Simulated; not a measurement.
# InAs (F-43m) under uniaxial strain along [110], part 2 of 2

Wanted: the shifts of the zone-centre modes of InAs (F-43m) with strain.

DFT PBEsol, scalar-relativistic, plane waves, PAW; PAW set soft_1.

So far. Step 3 (Tight relaxation): The largest force component left is 0.60 meV/Å and the pressure is -0.001 GPa, within the tolerances set. The cell now holds 28.20 Å³/atom.

The database entry behind the starting cell differs from later determinations by our own check (about 0.4 % short), so it need not match the best structure at ambient conditions.

## 4. Modes at rest

Phonons follow from the second derivative of the energy, found here by linear response.

The modes at rest are the reference of the series.

Contents of input.yaml:

```yaml
crystal:
  lattice:
    - [0.0, 3.0436657386, 3.0436657386]
    - [3.0436657386, 0.0, 3.0436657386]
    - [3.0436657386, 3.0436657386, 0.0]
  atoms:
    - { symbol: As, position: [0.7499795411, 0.7499795411, 0.7499795411] }
    - { symbol: In, position: [2.04589e-05, 2.04589e-05, 2.04589e-05] }
kpoints:
  mp_grid: { grid: [12, 12, 12], shift: [0.5, 0.5, 0.5] }
hamiltonian:
  xc: pbesol
  pseudopotentials: { kind: paw, paw: { folder: soft_1 }, xc_functional: pbe }
scf:
  occupations: { method: gaussian, width: 0.015 }
output:
  eigenvalues: true
phonons:
  method: dfpt
```

On the command line:

```
$ dft run input.yaml --threads 4 --pin off --max-ram 10240MiB --backend cpu --events-out ev --progress --plain --runs-dir out
```

Numbers of over 12 decimals in the logs are rounded to 6 here.

Log:

```text
[...]
Crystal: 2 atoms, lattice volume = 56.392 Å³
Basis set: ecut = 420 eV, 1067 PW (Γ), exchange–correlation on 60×60×60 points (8 copies of the dense FFT grid, shifted against one another)
Bands: 18, of which v1, the nominal top of the filled ones, is band 14 counted from 1 (13 counted from 0)
Symmetry: 6 space group operations
k-points: 468 of 1728 (irreducible under 2 space group operations, time reversal used)
[...]
SCF iter   1: F=—  HF=-10338.985608 eV  |F-HF|=—  |Δ(HF+E_count)|=         —  Δρ=2.81e-2  dr2=3.56e-1  ethr=3.10e-3  ⟨swp⟩=6.0  Hψ=42154  notcnv=0
[...]
SCF iter  10: F=-10338.896946 eV  HF=-10338.896946 eV  |F-HF|=1.82e-12  |Δ(HF+E_count)|=  5.46e-12  Δρ=2.36e-8  dr2=4.16e-13  ethr=1.00e-12  ⟨swp⟩=5.0  Hψ=34178  notcnv=0
SCF 1 converged in 10 iterations: F = -10338.896946 eV  dr2 = 4.16e-13
[...]
DFPT response loops at Γ: preconditioner auto → none (the input reference at scf.mixing.eps_inf says where Resta's filter doesn't serve); β = 0.50; Broyden in place of MSR1
SCF converged after 10 iterations
Free energy (F): -10338.896946 eV
[...]
Internal energy: -10338.896946 eV  (E = F + TS)
E sigma→0 (E₀):  -10338.896946 eV
Fermi energy:    7.428747 eV
[...]
--- Band table (eV; the first three rows and the last of 468) ---
  k-point 0: bands = [... 10 lower, -4.4714, 6.4989, 7.2519, 7.2519, 7.6051, 11.1297, 11.1698, 11.1698]
  k-point 1: bands = [... 10 lower, -4.3780, 5.6520, 6.9955, 7.2049, 8.2111, 11.0774, 11.2559, 11.5152]
  k-point 2: bands = [... 10 lower, -4.1548, 4.5083, 6.7028, 7.0101, 8.5523, 11.3902, 11.5294, 11.9405]
  k-point 467: bands = [... 10 lower, -3.0623, 1.5863, 6.1582, 6.2786, 8.2780, 11.8184, 11.9615, 14.0375]
--- Phonons (Γ-DFPT): 2 representative perturbations + reference, on 468 of 1728 k-points (Σ response iterations 6) ---
  k mesh reduced under 2 symmetry operations, with k and −k counted as one. Each operation leaves every solved perturbation unchanged. A smaller set is not used because it would not reduce the number of displacements times k-points to solve
  ASR residual: 4.587e-5 → 0.000e0 eV/Å²; symmetrization residual: 1.768e-5 eV/Å²
  ASR residual per site (eV/Å²): 1.77e-5 4.59e-5
  Γ frequencies (cm⁻¹): 0.00 0.00 0.00 209.49 209.49 209.49
  non-analytic LO–TO correction: not included (Born effective charges unavailable; polar crystals: no LO–TO splitting at Γ)
```

Run time: 37 s. Hardware: 4 threads of Arm Neoverse V1, shared host; peak memory 1.5 GiB.

Numbers from this step:

- sum-rule residual before enforcement: 4.59e-5 eV/Å²
- highest optical mode at the zone centre (no LO-TO term): 209.5 cm⁻¹
- lowest optical zone-centre mode: 209.5 cm⁻¹

Patterns of degenerate modes are one choice out of their space. Modes at Γ, with each element's share of the kinetic energy:

```tsv
mode	frequency (cm⁻¹)	As %	In %
1	0.0	39	61
2	0.0	39	61
3	0.0	39	61
4	209.5	61	39
5	209.5	61	39
6	209.5	61	39
```

Displacements in mode 5 (209.5 cm⁻¹), the largest set to 1:
```
As1  0.00  1.00 -1.00
In2  0.00 -0.65  0.65
```

Before it was imposed, the acoustic sum rule was missed by 4.6e-5 eV/Å². Small misses are needed for a sound result but don't prove that mesh and cutoff are converged. The lowest optical mode is real, 209 cm⁻¹.

## 5. Relaxation of a member: uniaxial strain of +4 % along [110]

The cell takes a uniaxial strain of +4 % along [110]. The strained length and the angles are held, while the rest of the cell and the atoms relax.

input.yaml, the sections that differ from step 4:

```yaml
crystal:
  lattice:
    - [0.0610484538, 3.1043639143, 2.9917480082]
    - [3.1043639143, 0.0610484538, 2.9917480082]
    - [3.1654123682, 3.1654123682, 0.0]
  atoms:
    - { symbol: As, position: [0.7524824766, 0.7524824766, 0.7474851947] }
    - { symbol: In, position: [-0.0024824766, -0.0024824766, 0.0025148053] }
  conventional_axes: [[0, 0, 1], [1, -1, 0], [1, 1, -1]]
output:
  forces: true
  stress: true
  eigenvalues: true
relax:
  adjacent_minimum: "off"
  f_tol: 0.001
  max_steps: 60
  cell: { stress_tol: 0.01, fix: [a, angles] }
# kpoints, hamiltonian, scf: as in step 4
# phonons: removed
```

Log:

```text
[...]
Crystal: 2 atoms, lattice volume = 57.641 Å³
Basis set: ecut = 420 eV, 1117 PW (Γ), exchange–correlation on 60×60×60 points (8 copies of the dense FFT grid, shifted against one another)
Bands: 18, of which v1, the nominal top of the filled ones, is band 14 counted from 1 (13 counted from 0)
Symmetry: 2 space group operations
[...]
k-points: 468 of 1728 (time reversal used)
[...]
--- Relaxed structure (4 steps of the walk, 4 accepted, 1 SCFs on fresh bases) ---
[...]
cell:  # Å, volume = 57.2970 Å³
    - [0.060884, 3.104528, 2.973565]
    - [3.104528, 0.060884, 2.973565]
    - [3.1654123682, 3.1654123682, 3.215337778600406e-13]
  atoms:
    - { symbol: As, position: [0.753292, 0.753292, 0.746677] }
    - { symbol: In, position: [-0.00329183, -0.00329183, 0.00332268] }
[key lines of the parts left out:]
SCF converged after 5 iterations
Free energy (F): -10338.877888 eV
Fermi energy:    7.231736 eV
P = ⅓ Tr σ = -0.8886 GPa (-8.886 kbar)
```

Run time: 59 s. Hardware: 4 threads; peak memory 0.81 GiB; 3.9 min of CPU time.

Step by step:

```tsv
step	energy less that of the first step (eV)	largest force component (eV/Å)	pressure (GPa)	volume (Å³)
1	0.0000	0.0599	-1.16	57.64
2	-0.0006	0.0400	-0.81	57.20
3	-0.0008	0.0019	-0.89	57.30
4	-0.0008	0.0001	-0.89	57.30
5*	-0.0007	0.0001	-0.89	57.30
```

Relaxation steps marked * repeat the geometry before them on a plane-wave basis chosen anew for their cell, so energy and pressure can jump there.

Forces are held to the 2 operations that the run works with; a distortion that breaks them can't arise in this run.

```tsv
conventional cell, symmetrised	before	after	change
a (Å)	4.304	4.304	+0.0 %
b (Å)	4.477	4.477	+0.0 %
c (Å)	5.983	5.947	-0.6 %
volume (Å³/atom)	28.82	28.65	-0.6 %
```

Final coordinates:

```xyz
2
Lattice="0.0609 3.1045 2.9736 3.1045 0.0609 2.9736 3.1654 3.1654 0.0000" Properties=species:S:1:pos:R:3 pbc="T T T"
As    4.7480    4.7480    4.4799
In    0.0001    0.0001   -0.0196
```

This step gave:

```yaml
pressure: -0.8886 GPa
gap_on_the_k_mesh: 0.2636 eV
volume_per_atom: 28.65 Å³
```

The largest force component left is 0.11 meV/Å.

## 6. Zone-centre modes of the member: uniaxial strain of +4 % along [110]

The zone-centre modes follow for uniaxial strain of +4 % along [110].

input.yaml, the sections that differ from step 5:

```yaml
crystal:
  lattice:
    - [0.0608842392, 3.1045281289, 2.9735646388]
    - [3.1045281289, 0.0608842392, 2.9735646388]
    - [3.1654123682, 3.1654123682, 0.0]
  atoms:
    - { symbol: As, position: [0.7532918337, 0.7532918337, 0.7466773188] }
    - { symbol: In, position: [-0.0032918337, -0.0032918337, 0.0033226812] }
output:
  eigenvalues: true
phonons:
  method: dfpt
# kpoints, hamiltonian, scf: as in step 5
# relax: removed
```

Log:

```text
[...]
Crystal: 2 atoms, lattice volume = 57.297 Å³
Basis set: ecut = 420 eV, 1117 PW (Γ), exchange–correlation on 60×60×60 points (8 copies of the dense FFT grid, shifted against one another)
Bands: 18, of which v1, the nominal top of the filled ones, is band 14 counted from 1 (13 counted from 0)
Symmetry: 2 space group operations
k-points: 864 of 1728 (irreducible under 1 space group operation, time reversal used)
[...]
SCF iter   1: F=—  HF=-10338.965896 eV  |F-HF|=—  |Δ(HF+E_count)|=         —  Δρ=2.76e-2  dr2=3.50e-1  ethr=3.10e-3  ⟨swp⟩=6.0  Hψ=77957  notcnv=0
[...]
SCF iter  10: F=-10338.877888 eV  HF=-10338.877888 eV  |F-HF|=5.46e-12  |Δ(HF+E_count)|=  1.09e-11  Δρ=6.69e-8  dr2=2.44e-12  ethr=1.00e-12  ⟨swp⟩=5.9  Hψ=66233  notcnv=0
SCF 1 converged in 10 iterations: F = -10338.877888 eV  dr2 = 2.44e-12
[...]
DFPT response loops at Γ: preconditioner auto → Resta (q_TF=auto, 2.421 Å⁻¹)  ε∞=15.1 (no band partly filled); β = 1.00, the filter's whole step (`scf.mixing.beta` (0.50) is not read by the response loops at its default; to damp them type it under 1.00, their step now; it binds the ground state too); Broyden in place of MSR1
SCF converged after 10 iterations
Free energy (F): -10338.877888 eV
[...]
Internal energy: -10338.877888 eV  (E = F + TS)
E sigma→0 (E₀):  -10338.877888 eV
Fermi energy:    7.231735 eV
[...]
--- Band table (eV; the first three rows and the last of 864) ---
  k-point 0: bands = [... 10 lower, -4.5709, 6.1817, 7.0454, 7.0999, 7.3636, 10.8022, 10.9265, 11.1762]
  k-point 1: bands = [... 10 lower, -4.4873, 5.3244, 6.8794, 7.0442, 7.9684, 10.8469, 11.2025, 11.2480]
  k-point 2: bands = [... 10 lower, -4.2817, 4.2275, 6.5835, 6.8426, 8.3979, 11.2380, 11.4698, 11.5645]
  k-point 863: bands = [... 10 lower, -3.1543, 1.5034, 5.7604, 6.1761, 7.8496, 11.4221, 11.8330, 13.7841]
[...]
k mesh reduced under 1 symmetry operation, with k and −k counted as one. Each operation leaves every solved perturbation unchanged. A smaller set is not used because it would not reduce the number of displacements times k-points to solve
  ASR residual: 2.518e-5 → 0.000e0 eV/Å²; symmetrization residual: 1.898e-5 eV/Å²
  ASR residual per site (eV/Å²): 2.52e-5 2.01e-5
  Γ frequencies (cm⁻¹): 0.00 0.00 0.00 200.61 202.67 208.97
[...]
```

Wall time 1.7 min (4 threads); peak memory 2.5 GiB.

Numbers from this step:

* sum-rule residual before enforcement: 2.52e-5 eV/Å²
* highest optical mode at the zone centre (no LO-TO term): 209.0 cm⁻¹
* lowest optical zone-centre mode: 200.6 cm⁻¹

Patterns of degenerate modes are one choice out of their space. Modes at Γ, with each element's share of the kinetic energy:

```tsv
mode	frequency (cm⁻¹)	As %	In %
1	0.0	39	61
2	0.0	39	61
3	0.0	39	61
4	200.6	61	39
5	202.7	61	39
6	209.0	61	39
```

Without the LO-TO term the lowest optical mode is real, 201 cm⁻¹, and the highest lies at 209.0 cm⁻¹.

## 7. A member of the series: uniaxial strain of -4 % along [110]

The cell takes a uniaxial strain of -4 % along [110]. The strained length and the angles are held, while the rest of the cell and the atoms relax.

input.yaml, the sections that differ from step 6:

```yaml
crystal:
  lattice:
    - [-0.0620600408, 2.9839791498, 3.0926332282]
    - [2.9839791498, -0.0620600408, 3.0926332282]
    - [2.921919109, 2.921919109, 0.0]
  atoms:
    - { symbol: As, position: [0.7473658354, 0.7473658354, 0.7526185124] }
    - { symbol: In, position: [0.0026341646, 0.0026341646, -0.0026185124] }
  conventional_axes: [[0, 0, 1], [1, -1, 0], [1, 1, -1]]
output:
  forces: true
  stress: true
  eigenvalues: true
relax:
  adjacent_minimum: "off"
  f_tol: 0.001
  max_steps: 60
  cell: { stress_tol: 0.01, fix: [a, angles] }
# kpoints, hamiltonian, scf: as in step 6
# phonons: removed
```

Log:

```text
[...]
Crystal: 2 atoms, lattice volume = 55.051 Å³
Basis set: ecut = 420 eV, 1055 PW (Γ), exchange–correlation on 60×60×60 points (8 copies of the dense FFT grid, shifted against one another)
Bands: 18, of which v1, the nominal top of the filled ones, is band 14 counted from 1 (13 counted from 0)
Symmetry: 2 space group operations
[...]
k-points: 468 of 1728 (time reversal used)
[...]
k-point 467: bands = [... 10 lower, -2.7807, 1.8259, 5.9349, 6.3506, 8.7516, 11.8624, 12.2134, 14.4197]
--- Relaxed structure (4 steps of the walk, 4 accepted, 1 SCFs on fresh bases) ---
[...]
cell:  # Å, volume = 55.3527 Å³
    - [-0.062557, 2.984476, 3.108589]
    - [2.984476, -0.062557, 3.108589]
    - [2.921919, 2.921919, 0.0]
  atoms:
    - { symbol: As, position: [0.746470, 0.746470, 0.753518] }
    - { symbol: In, position: [0.0035299, 0.0035299, -0.00351847] }
[key lines of the parts left out:]
SCF converged after 6 iterations
Free energy (F): -10338.875326 eV
Fermi energy:    7.751912 eV
P = ⅓ Tr σ = 1.0359 GPa (10.359 kbar)
```

Wall time 56 s (4 threads); peak memory 0.79 GiB.

Step by step:

```tsv
step	energy less that of the first step (eV)	largest force component (eV/Å)	pressure (GPa)	volume (Å³)
1	0.0000	0.0917	1.41	55.05
2	-0.0008	0.0347	0.94	55.43
3	-0.0009	0.0005	1.04	55.35
4	-0.0009	0.0000	1.04	55.35
5*	-0.0010	0.0000	1.04	55.35
```

Relaxation steps marked * repeat the geometry before them on a plane-wave basis chosen anew for their cell, so energy and pressure can jump there.

The run keeps the 2 symmetry operations that it works with, so distortions that break them were not tested.

```tsv
conventional cell, symmetrised	before	after	change
a (Å)	4.132	4.132	-0.0 %
b (Å)	4.308	4.309	+0.0 %
c (Å)	6.185	6.217	+0.5 %
volume (Å³/atom)	27.53	27.68	+0.5 %
```

Final coordinates:

```xyz
2
Lattice="-0.0626 2.9845 3.1086 2.9845 -0.0626 3.1086 2.9219 2.9219 0.0000" Properties=species:S:1:pos:R:3 pbc="T T T"
As    4.3828    4.3828    4.6409
In    0.0000    0.0000    0.0219
```

This step gave:

* pressure: 1.036 GPa
* gap on the k-mesh: 0.3964 eV
* volume per atom: 27.68 Å³

The largest force component left is 0.0031 meV/Å.

## 8. Modes of this member: uniaxial strain of -4 % along [110]

The zone-centre modes follow for uniaxial strain of -4 % along [110].

input.yaml, the sections that differ from step 7:

```yaml
crystal:
  lattice:
    - [-0.0625567876, 2.9844758966, 3.10858881]
    - [2.9844758966, -0.0625567876, 3.10858881]
    - [2.921919109, 2.921919109, 0.0]
  atoms:
    - { symbol: As, position: [0.7464701006, 0.7464701006, 0.7535184711] }
    - { symbol: In, position: [0.0035298994, 0.0035298994, -0.0035184711] }
output:
  eigenvalues: true
phonons:
  method: dfpt
# kpoints, hamiltonian, scf: as in step 7
# relax: removed
```

Log:

```text
[...]
Crystal: 2 atoms, lattice volume = 55.353 Å³
Basis set: ecut = 420 eV, 1055 PW (Γ), exchange–correlation on 60×60×60 points (8 copies of the dense FFT grid, shifted against one another)
Bands: 18, of which v1, the nominal top of the filled ones, is band 14 counted from 1 (13 counted from 0)
Symmetry: 2 space group operations
k-points: 864 of 1728 (irreducible under 1 space group operation, time reversal used)
[...]
k-point 1: bands = [... 10 lower, -4.2346, 6.0319, 7.1458, 7.3771, 8.4567, 11.3012, 11.3220, 12.0082]
  k-point 2: bands = [... 10 lower, -3.9912, 4.8498, 6.8761, 7.1940, 8.7107, 11.4561, 11.6266, 12.5155]
  k-point 863: bands = [... 10 lower, -2.9372, 1.6840, 6.3219, 6.7119, 8.6835, 12.1888, 12.3737, 14.3833]
[...]
ASR residual: 2.150e-5 → 0.000e0 eV/Å²; symmetrization residual: 1.812e-5 eV/Å²
  ASR residual per site (eV/Å²): 2.15e-5 1.48e-5
  Γ frequencies (cm⁻¹): 0.00 0.00 0.00 210.80 213.75 216.73
[...]
[key lines of the parts left out:]
SCF converged after 10 iterations
Free energy (F): -10338.875326 eV
Fermi energy:    7.751911 eV
```

Elapsed: 1.7 min, on 4 threads; peak memory 2.5 GiB.

This step gave:

* sum-rule residual before enforcement: 2.15e-5 eV/Å²
* highest optical mode at the zone centre (no LO-TO term): 216.7 cm⁻¹
* lowest optical zone-centre mode: 210.8 cm⁻¹

Patterns of degenerate modes are one choice out of their space. Modes at Γ, with each element's share of the kinetic energy:

```tsv
mode	frequency (cm⁻¹)	As %	In %
1	0.0	39	61
2	0.0	39	61
3	0.0	39	61
4	210.8	61	39
5	213.8	61	39
6	216.7	61	39
```

Without the LO-TO term the lowest optical mode is real, 211 cm⁻¹, and the highest lies at 216.7 cm⁻¹.

For the highest optical mode at the zone centre (no LO-TO term), step 4 gave 209 cm⁻¹; this run, with strain -4 %, gives 217 cm⁻¹ (+3 %).

## 9. The series together

The members are set side by side, also those not shown above.

Stress is positive in compression; energies are extrapolated to zero smearing, and E0 is that at rest; the edges not held and the atoms are relaxed in each cell; all runs use 12×12×12 k points and Gaussian smearing of 0.015 eV. State of the crystal along the series:

```tsv
strain (%)	stress along the axis (GPa)	free strain along [-110] (%)	free strain along [001] (%)	E - E0 (meV/atom)
-4	3.107	0.1106	2.133	10.81
-3	2.288	0.07798	1.609	5.974
-2	1.495	0.04583	1.083	2.604
-1	0.7305	0.02333	0.5422	0.6338
0	-0.009489	0	0	0
1	-0.7178	-0.008798	-0.5567	0.6366
2	-1.397	-0.0132	-1.126	2.481
3	-2.047	-0.01151	-1.706	5.466
4	-2.666	-7.18e-4	-2.303	9.529
```

Optical modes are counted from below at rest and tracked from member to member by their patterns, and modes that stay within 0.3 cm⁻¹ of each other stand once; labels, where given, are those at rest; the edges not held and the atoms are relaxed in each cell; all runs use 12×12×12 k points and Gaussian smearing of 0.015 eV. Optical modes along the series:

```tsv
strain (%)	optical mode 1, moving along [110] (cm⁻¹)	optical mode 2, moving along [001] (cm⁻¹)	optical mode 3, moving along [-110] (cm⁻¹)
-4	213.8	216.7	210.8
-3	213.1	214.9	210.4
-2	212.2	213.1	210
-1	211	211.3	209.7
0	209.5	209.5	209.5
1	207.7	207.7	209.3
2	205.6	206	209.1
3	203.3	204.3	209
4	200.6	202.7	209
```

Value and slope at zero strain of a cubic (a lower polynomial where under five rows exist) through the rows within 2 % of rest. Slopes at rest:

```tsv
mode	frequency (cm⁻¹)	shift per percent of strain (cm⁻¹)	shift per GPa of compressive stress (cm⁻¹)
optical mode 1, moving along [110]	209.5	-1.66	2.29
optical mode 2, moving along [001]	209.5	-1.76	2.43
optical mode 3, moving along [-110]	209.5	-0.22	0.3
```

## 10. Results

| Item | Value |
| --- | --- |
| members | 9 |
| highest optical mode at the zone centre (no LO-TO term), at rest | 209.5 cm⁻¹ |
| Young’s modulus along [110] | 72.5 GPa |
| optical mode 1, moving along [110], shift per percent | -1.66 cm⁻¹ |
| optical mode 2, moving along [001], shift per percent | -1.76 cm⁻¹ |
| optical mode 3, moving along [-110], shift per percent | -0.22 cm⁻¹ |

**Reading.** The stress changes by 0.72 GPa for each percent, a Young’s modulus of 72 GPa along [110]. For each percent the free edges respond with -0.02 % along [-110] and -0.55 % along [001]. The strain lowers the symmetry: the level at 209.5 cm⁻¹ splits, into 213.8, 216.7 and 210.8 cm⁻¹ at -4 %. The fastest shift in the table of slopes is -1.8 cm⁻¹ for each percent (optical mode 2, moving along [001]), or 2.4 cm⁻¹ for each GPa of compressive stress. For small strain, the measured shift of a line that Raman or infrared light can see, divided by its slope, estimates the stress, if the state of stress is of this kind. These are harmonic frequencies at zero temperature: anharmonic shifts, linewidths and thermal expansion are left out. The PAW files were made for PBE; the program adapts parts of them to the functional of the run, but their partial waves stay those of PBE, an approximation that was not tested in this session. Only the zone centre was solved, so an instability at another wavevector cannot show here. The k mesh is shifted off Γ, so the gap on the mesh misses a band edge that lies there. The shift also lowers the symmetry that the program can use, which splits degenerate modes slightly; labels are left out.

[Logs are printed without paths, hosts, clocks, repeated set-up lines and the standing remarks that a program may print on its own settings, such as how far it seeks lower states.]

[Hosts, paths, dates, database ids (printed as entryN), source tags and the programs' standing remarks are cut or masked in the printed files.]
